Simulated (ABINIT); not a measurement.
Two runs on AlN (P6_3/mmc).

```xyz
4
Lattice="3.3121 0.0000 0.0000 -1.6561 2.8684 0.0000 0.0000 0.0000 4.1876" Properties=species:S:1:pos:R:3 pbc="T T T"
Al    0.0000    1.9123    3.1407
Al    1.6561    0.9561    1.0469
N     0.0000    1.9123    1.0469
N     1.6561    0.9561    3.1407
```

The cell and positions are those that the Materials Project relaxed with its own functionals (PBE, PBE+U or r2SCAN), kept fixed. This is not the form that AlN usually takes at ambient conditions.

The first (ABINIT, G0W0 on LDA, norm-conserving files, 3×3×2 mesh, 34 bands, screening to 106.1 eV, Godby-Needs plasmon pole) moved the gap on the mesh from 3.30 eV to 4.40 eV.

**Question.** What gap does the second give (ABINIT, evGW on LDA, norm-conserving files, 3×3×2 mesh, 34 bands, screening to 106.1 eV, Godby-Needs plasmon pole, carried to self-consistency)?

4.99 eV, that is +0.59 eV from the first. Updating W too weakens the screening and widens the gap further.

The 3×3×2 mesh is coarse for this cell, which bears on the long-range parts of exchange and screening.

In the updated screening the q = 0 part is built from Kohn-Sham bands under a rigid shift, the other q from the quasiparticle levels.

Wall times in the study that this comes from, which may hold more runs than are used here (ABINIT, LDA, AlN, 4 atoms, cutoff 36 Ha), all on 4 MPI ranks of Arm Neoverse V1, shared host:

| run | k-mesh | bands | screening cutoff | frequencies | runs | wall time |
| --- | --- | --- | --- | --- | --- | --- |
| SCF | 6×6×6 | – | – | – | 1 | 11 s |
| states at fixed density | 3×3×2 | 38 | – | – | 1 | 6.3 s |
| screening | 3×3×2 | 34 | 3.9 Ha | plasmon pole | 1 | 3.7 s |
| G0W0 self-energy | 3×3×2 | 34 | 3.9 Ha | plasmon pole | 1 | 2.5 s |
| screening, one cycle | 3×3×2 | 34 | 3.9 Ha | plasmon pole | 6 | 2.9 to 3.4 s each |
| evGW self-energy, one cycle | 3×3×2 | 34 | 3.9 Ha | plasmon pole | 3 | 11 to 12 s each |

Each time is that of one step. Some steps read the files of earlier runs, which need not all be listed here.

[Paths, hosts, dates, memory and timing lines, banners, echoed tables and standing remarks are left out of the program output.]

[Logs are printed without paths, hosts, clocks, repeated set-up lines and the standing remarks that a program may print on its own settings, such as how far it seeks lower states.]

[Runs of the session that timed out or met a known fault of the program may be left out.]

[Hosts, paths, dates, database ids (printed as entryN), source tags and the programs' standing remarks are cut or masked in the printed files.]

[G0W0 gaps are taken among the corrected bands and points alone; a level outside them can change the order at an edge.]

[Where the unnamed code stands beside ABINIT at settings called matched, ABINIT's density can come from a denser mesh and the files from another edition; pairs whose starting gaps differed by over 0.03 eV were left out, so agreement reads better than it is.]
